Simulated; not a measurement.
## TlBr (Pm-3m): a many-body input that goes wrong, and its mend

Aim: the G0W0 gap of TlBr (Pm-3m). The first input has a fault.

Calculated with an electronic-structure code; G0W0 on PBE, plane waves, PAW; PAW set soft_1.

### 1. The structure

It takes space group Pm-3m (No. 221, cubic). The conventional cell has a = 3.980 Å, b = 3.980 Å, c = 3.980 Å, α = 90.00°, β = 90.00°, γ = 90.00°. Nearest to Tl lie 8 Br at 3.45 Å. Nearest to Br lie 8 Tl at 3.45 Å. Farther neighbours and most contacts between anions are not listed.

The cell and positions come from the Crystallography Open Database and are kept as given unless a step says otherwise. Spin-orbit coupling is left out unless a step names it.

### 2. First try

Contents of input.yaml:

```yaml
crystal:
  lattice:
    - [3.98, 0.0, 0.0]
    - [0.0, 3.98, 0.0]
    - [0.0, 0.0, 3.98]
  atoms:
    - { symbol: Tl, position: [0.0, 0.0, 0.0] }
    - { symbol: Br, position: [0.5, 0.5, 0.5] }
kpoints:
  mp_grid: { grid: [4, 4, 4] }
hamiltonian:
  xc: pbe
  pseudopotentials: { kind: paw, paw: { folder: soft_1 } }
scf:
  occupations: { method: fixed }
gw:
  n_empty_bands: 102
  ecut_chi: 10
  qp_bands: [v2, c2]
  qp_kpoints: band_edges
  screening: { model: contour_deformation }
```

On the command line:

```console
$ dft run input.yaml --threads 24 --pin off --max-ram 82944MiB --backend cuda --events-out ev --progress --plain --runs-dir out --devices 1 --max-vram 78GiB
```

Numbers of over 12 decimals in the logs are rounded to 6 here.

Log:

```text
GPUs: using 1 of 1 available (devices: 1).
Engine: dft, aarch64-unknown-linux-gnu
Pseudopotentials: kind: paw
Pseudopotential: Tl, paw, valence charge 13, recommended cutoff 420 eV (normal), soft_1/Tl.paw
Pseudopotential: Br, paw, valence charge 7, recommended cutoff 420 eV (normal), soft_1/Br.paw
Functional definition: PBE
  parameter kappa = 0.804
  parameter beta = 0.066725
  exchange = pbe_x(kappa = kappa, mu = beta*pi^2/3)
  correlation = pbe_c(beta = beta)
device memory: the entry about to start is reckoned to put 0.5 GiB on a device that reports 180.3 GiB free (of which the cap on the GPU budget leaves the run 78.0 GiB)
GPU FFT provider: cuFFT
GPU libraries: cuBLAS 13.8.1, cuFFT 12.4.0, cuSOLVER 12.3.2
GPU matrix products: emulated (plane waves: as basis.precision tells), large ones in fixed point in workspaces of 1.00 GiB
Crystal: 2 atoms, lattice volume = 63.045 Å³
Basis set: ecut = 420 eV, 1237 PW (Γ)
Bands: 14, of which v1, the nominal top of the filled ones, is band 10 counted from 1 (9 counted from 0)
Symmetry: 48 space group operations
Space group: Pm-3m (ITA 221), of the structure as read, at distance tolerance 4.0e-5 Å
k-points: 10 of 64
Non-local potential: Tl, projectors of the file, l = 0: 2, l = 1: 2, l = 2: 2, l = 3: 1
Non-local potential: Br, projectors of the file, l = 0: 2, l = 1: 2, l = 2: 2
PAW form: soft (Blöchl's): semilocal exchange-correlation on the pseudo side does not see the compensation charge
PAW one-centre angular grid: Tl, 590 points (default); XC on 64 Gauss nodes
PAW one-centre angular grid: Br, 110 points (default); XC on 64 Gauss nodes
Initial density: superposition of atomic densities (chi_scale 0.1, normalization cell, long waves kept (reshape's long-wave potential 0.00 eV rms))
Initial wavefunctions: pseudopotential atomic-orbital guess
GPU buffer pool allocated for 19683 grid points (all kernels)
GPU transforms: local potential and band sums: pruned to the plane-wave sphere, on 27×27×27
Functional: x = pbe(κ = 0.804, μ = 0.219515), c = pbe(β = 0.066725)
SCF iter   1: F=—  HF=-14231.555894 eV  |F-HF|=—  |Δ(HF+E_count)|=         —  Δρ=2.98e-2  dr2=1.04e0  ethr=3.10e-3  ⟨swp⟩=4.0  Hψ=651  notcnv=0  defer=10
preconditioner: auto → Resta (q_TF=auto, 2.253 Å⁻¹)  ε∞=3.4  [insulator: Δε(μ)=1.374 eV  Ē_g=13.554 eV  n_scr=18 (ndim 8)  ℏωp=20.9 eV  f_vac=0.000  ε∞_Penn≈3.4]
SCF iter   2: F=—  HF=-14231.200720 eV  |F-HF|=—  |Δ(HF+E_count)|=   3.55e-1  Δρ=9.32e-3  dr2=9.52e-2  ethr=3.10e-3  ⟨swp⟩=3.0  Hψ=329  notcnv=0  defer=17
SCF iter   3: F=—  HF=-14231.168763 eV  |F-HF|=—  |Δ(HF+E_count)|=   3.20e-2  Δρ=3.39e-3  dr2=7.16e-3  ethr=4.76e-4  ⟨swp⟩=2.9  Hψ=314  notcnv=0  defer=18
SCF iter   4: F=—  HF=-14231.167881 eV  |F-HF|=—  |Δ(HF+E_count)|=   8.82e-4  Δρ=4.27e-4  dr2=1.41e-4  ethr=3.58e-5  ⟨swp⟩=2.9  Hψ=253  notcnv=0  defer=17
SCF iter   5: F=—  HF=-14231.168003 eV  |F-HF|=—  |Δ(HF+E_count)|=   1.22e-4  Δρ=1.12e-4  dr2=5.16e-6  ethr=7.03e-7  ⟨swp⟩=2.0  Hψ=263  notcnv=0  defer=17
SCF iter   6: F=—  HF=-14231.168011 eV  |F-HF|=—  |Δ(HF+E_count)|=   8.32e-6  Δρ=2.13e-5  dr2=2.71e-7  ethr=2.58e-8  ⟨swp⟩=2.0  Hψ=229  notcnv=0  defer=2
SCF iter   7: F=-14231.168012 eV  HF=-14231.168012 eV  |F-HF|=8.70e-9  |Δ(HF+E_count)|=   5.17e-7  Δρ=3.69e-6  dr2=6.89e-9  ethr=5.00e-10  ⟨swp⟩=5.8  Hψ=643  notcnv=0
SCF 1 converged in 7 iterations: F = -14231.168012 eV  dr2 = 6.89e-9
[...]
device memory: the entry about to start is reckoned to put 0.5 GiB on a device that reports 182.5 GiB free (of which the cap on the GPU budget leaves the run 78.0 GiB)
NSCF: frozen V_eff on 10 k-points, pencils in batches of 32, up to order 56
[...]
device memory: the entry about to start is reckoned to put 6.2 GiB on a device that reports 182.5 GiB free (of which the cap on the GPU budget leaves the run 78.0 GiB)
NSCF: frozen V_eff on 10 k-points
G₀W₀ screening: q 1/10
[... further progress lines ...]
SCF converged after 7 iterations
Free energy (F): -14231.168012 eV
Harris-Foulkes:  -14231.168012 eV  (|F-HF|=8.70e-9)
Internal energy: -14231.168012 eV  (E = F + TS)
E sigma→0 (E₀):  -14231.168012 eV
Fermi energy:    5.256802 eV
--- Per-component energies (eV) ---
  E_band       = -39.532044
  E_kinetic    = 396.679607
  E_local      = -1134.856847  (includes V_loc(G=0)·N_el)
  E_nonlocal   = 367.485200
  E_hartree    = 403.369326
  E_xc         = -383.876266
  E_vxc        = -232.956517  (∫ρ·V_xc dr)
  E_paw        = -12497.018359  (= ΣΔE_a)
  E_vpaw       = -242.623873  (= ΣTr[D̂ρ^β])
  E_aug_tail   = -0.000044  (compensation charges beyond the density's cutoff)
  E_ewald      = -1382.950630
  E_smearing   = -0.000000  (= −TS)
  E_closure    = 0.000000  (closes the sum)
  Σ components = -14231.168012   (vs F -14231.168012, Δ=0.00e0)
--- Band table (eV; the first three rows and the last of 10) ---
  k-point 0: bands = [... 6 lower, 0.5985, 3.9569, 3.9569, 3.9569, 12.2652, 12.2652, 12.4815, 12.4815]
  k-point 1: bands = [... 6 lower, 0.1454, 4.1931, 4.1931, 4.3374, 9.3343, 11.7400, 11.7400, 12.6412]
  k-point 2: bands = [... 6 lower, -0.2869, 4.4580, 4.4580, 5.2568, 7.1120, 11.0190, 11.0190, 13.2640]
  k-point 9: bands = [... 6 lower, 2.4911, 3.3394, 3.3394, 3.3394, 7.3945, 7.3945, 7.3945, 18.0671]
--- G₀W₀: contour deformation, 6 samples at zero and on the imaginary axis and 1 off it, 64 q-points, 102 empty bands' worth ---
  eigenvalues of the whole cell's RPA ε∞ on this k-mesh (on a slab, of 1 + 4πα/V) = 7.6031, 7.6031, 7.6031; static W/v taken at q = 0 is 0.131525
  bands read: the sum over 112 bands ends inside a degenerate multiplet in 3 slots, whose members it reads at an even weight; the widest, k=0: bands 112 to 114 (counted from 1) at 1/3 each
  gw.qp_kpoints: band_edges: 4 of 10 stored k-points solved, in 1 pass; an edge of the gap read off the rows below is read off those points alone
    valence top: of the k-points left out ik 6 came nearest to being solved in a further pass, in band 10 (counted from 1, as in the quasiparticle table): it holds the edge there only if its correction is more favourable than any solved in that band by at least 0.575 eV; those differ by 0.536 eV
    conduction bottom: of the k-points left out ik 8 came nearest to being solved in a further pass, in band 12 (counted from 1, as in the quasiparticle table): it holds the edge there only if its correction is more favourable than any solved in that band by at least 1.527 eV; those differ by 0.361 eV
    ik  band        ε_KS         Σx   Σc(E_QP)       V_xc       Z   E_QP_lin       E_QP  E_QP is
     2     9      4.4580   -19.7109     3.1152   -16.1094  0.7910     3.9663     3.9716  root
     2    10      5.2568   -18.9958     2.2670   -16.6677  0.8114     5.1957     5.1958  root
     2    11      7.1120    -6.8242    -2.8245   -10.2417  0.8257     7.7106     7.7050  root
     2    12     11.0190    -6.5955    -3.5355   -11.0529  0.8022    11.9639    11.9408  root
     3     9      4.3413   -19.3973     3.1436   -15.7702  0.7889     3.8523     3.8578  root
     3    10      4.8888   -19.1583     2.5750   -16.3492  0.8038     4.6537     4.6547  root
     3    11      8.8762    -6.9018    -3.1624   -10.7996  0.8186     9.6219     9.6116  root
     3    12     10.6990    -8.4421    -3.5542   -12.8337  0.7947    11.5571    11.5363  root
     5     9      2.3279   -17.0061     3.5832   -12.8757  0.7465     1.7695     1.7808  root
     5    10      4.5420   -19.5856     3.1173   -16.0117  0.7914     4.0808     4.0854  root
     5    11     10.1259    -8.6348    -3.4195   -12.8899  0.7984    10.9780    10.9614  root
     5    12     10.1259    -8.6348    -3.4195   -12.8899  0.7984    10.9780    10.9614  root
     9     9      3.3394   -19.0122     3.3943   -15.0207  0.7702     2.7315     2.7422  root
     9    10      3.3394   -19.0122     3.3943   -15.0207  0.7702     2.7315     2.7422  root
     9    11      7.3945    -6.0888    -2.8978    -9.5470  0.8246     7.9601     7.9550  root
     9    12      7.3945    -6.0888    -2.8978    -9.5470  0.8246     7.9601     7.9550  root
```

Elapsed: 2.5 s, on 1 × NVIDIA GB200 (shared by 2 runs) with 24 threads of Arm Neoverse V2, shared host; peak memory 1.2 GiB; 4.5 s of CPU time.

The column dr2 measures how far the density is from self-consistency, as an energy; F and HF (Harris–Foulkes) agree once it is small.

Q: What is the fault?

The run ended normally, though the input holds a fault or crude settings.

The fault: screening cutoff of 10 eV. Nearly all local fields and short-range correlation are left out.

It printed a gap of 2.51 eV, which is an artefact of the settings.

### 3. A better input

Now the one-shot GW correction: screening in the RPA, then the self-energy of the levels asked for. This step takes PAW set soft_1 files.

input.yaml: that of step 2 with these lines changed.

```diff
@@ -16,4 +16,4 @@
 gw:
-  n_empty_bands: 102
-  ecut_chi: 10
+  n_empty_bands: 188
+  ecut_chi: 120
   qp_bands: [v2, c2]
```

Log:

```text
GPUs: using 1 of 1 available (devices: 1).
[...]
GPU FFT provider: cuFFT
GPU libraries: cuBLAS 13.8.1, cuFFT 12.4.0, cuSOLVER 12.3.2
[...]
Crystal: 2 atoms, lattice volume = 63.045 Å³
Basis set: ecut = 420 eV, 1237 PW (Γ)
Bands: 14, of which v1, the nominal top of the filled ones, is band 10 counted from 1 (9 counted from 0)
[... 1 set-up line as in the run before ...]
[...]
k-points: 10 of 64
[...]
GPU buffer pool allocated for 19683 grid points (all kernels)
[...]
SCF iter   1: F=—  HF=-14231.555894 eV  |F-HF|=—  |Δ(HF+E_count)|=         —  Δρ=2.98e-2  dr2=1.04e0  ethr=3.10e-3  ⟨swp⟩=4.0  Hψ=651  notcnv=0  defer=10
[...]
SCF iter   7: F=-14231.168012 eV  HF=-14231.168012 eV  |F-HF|=8.70e-9  |Δ(HF+E_count)|=   5.17e-7  Δρ=3.69e-6  dr2=6.89e-9  ethr=5.00e-10  ⟨swp⟩=5.8  Hψ=643  notcnv=0
SCF 1 converged in 7 iterations: F = -14231.168012 eV  dr2 = 6.89e-9
[...]
2     9      4.4580   -19.7109     2.7400   -16.1094  0.7332     3.5743     3.5964  root
     2    10      5.2568   -18.9958     1.5173   -16.6677  0.7608     4.4307     4.4460  root
     2    11      7.1120    -6.8242    -3.2608   -10.2417  0.8021     7.2691     7.2687  root
     2    12     11.0190    -6.5955    -4.0628   -11.0529  0.7737    11.4174    11.4135  root
     3     9      4.3413   -19.3973     2.7642   -15.7702  0.7314     3.4556     3.4784  root
     3    10      4.8888   -19.1583     1.9709   -16.3492  0.7508     4.0325     4.0506  root
     3    11      8.8762    -6.9018    -3.6445   -10.7996  0.7934     9.1307     9.1296  root
     3    12     10.6990    -8.4421    -4.0436   -12.8337  0.7608    11.0510    11.0470  root
[...]
9     9      3.3394   -19.0122     3.0674   -15.0207  0.7163     2.3833     2.4153  root
     9    10      3.3394   -19.0122     3.0674   -15.0207  0.7163     2.3833     2.4153  root
     9    11      7.3945    -6.0888    -3.3143    -9.5470  0.8012     7.5389     7.5385  root
     9    12      7.3945    -6.0888    -3.3143    -9.5470  0.8012     7.5389     7.5385  root
[key lines of the parts left out:]
SCF converged after 7 iterations
Free energy (F): -14231.168012 eV
Fermi energy:    5.256802 eV
```

It took 2.7 s on 1 × NVIDIA GB200 (shared by 2 runs) with 24 threads; peak memory 1.2 GiB; 6 s of CPU time.

Numbers from this step:

```
bands summed                                 : 198
RPA ε∞ on this mesh (eigenvalues)            : 6.580, 6.580, 6.580
plane waves in the screening matrix          : 179
q-points in the mesh                         : 64
G0W0 gap on the mesh                         : 2.823 eV
k of the valence top                         : 0, 0, -0.5
k of the conduction bottom                   : 0, 0, -0.5
starting gap on the mesh                     : 1.855 eV
Z at the valence top                         : 0.7608
Z at the conduction bottom                   : 0.8021
least direct G0W0 gap on the computed points : 2.823 eV
```

The gap on the mesh goes from 1.86 eV to 2.82 eV, a correction of +0.97 eV. Between the two edge states, bare exchange in place of the xc potential would open the gap by 5.75 eV, and correlation takes back 4.78 eV.

### 4. What came out

- first try: converged after 2.5 s
- better run: G0W0 gap on the mesh 2.82 eV (4×4×4 mesh, 188 empty bands, screening to 120 eV, PAW set soft_1 files)

In words: The second run differs in: empty bands and screening cutoff (eV). Bands and cutoff are finite, so the gap is not at the basis limit. The miss can reach some tenths of an eV and take either sign; the mesh is an error of its own. The 4×4×4 mesh is coarse for this cell (its supercell is 16 Å along the shortest edge). The RPA ε∞ on it, from the PBE start, is 6.58; such meshes misread the long-range screening, most where the gap is narrow. Where an edge is built on 6p states of lead, bismuth or thallium, scalar-relativistic gaps usually stand too wide, by a few tenths to over one eV. The many-body steps are scalar-relativistic: spin-orbit coupling is not in them.

[Paths, hosts, dates, memory and timing lines, banners, echoed tables and standing remarks are left out of the program output.]

[Logs are printed without paths, hosts, clocks, repeated set-up lines and the standing remarks that a program may print on its own settings, such as how far it seeks lower states.]

[Runs of the session that timed out or met a known fault of the program may be left out.]

[Cells called generated may have been cut or substituted from an entry of the Crystallography Open Database or the Materials Project.]

[Hosts, paths, dates, database ids (printed as entryN), source tags and the programs' standing remarks are cut or masked in the printed files.]
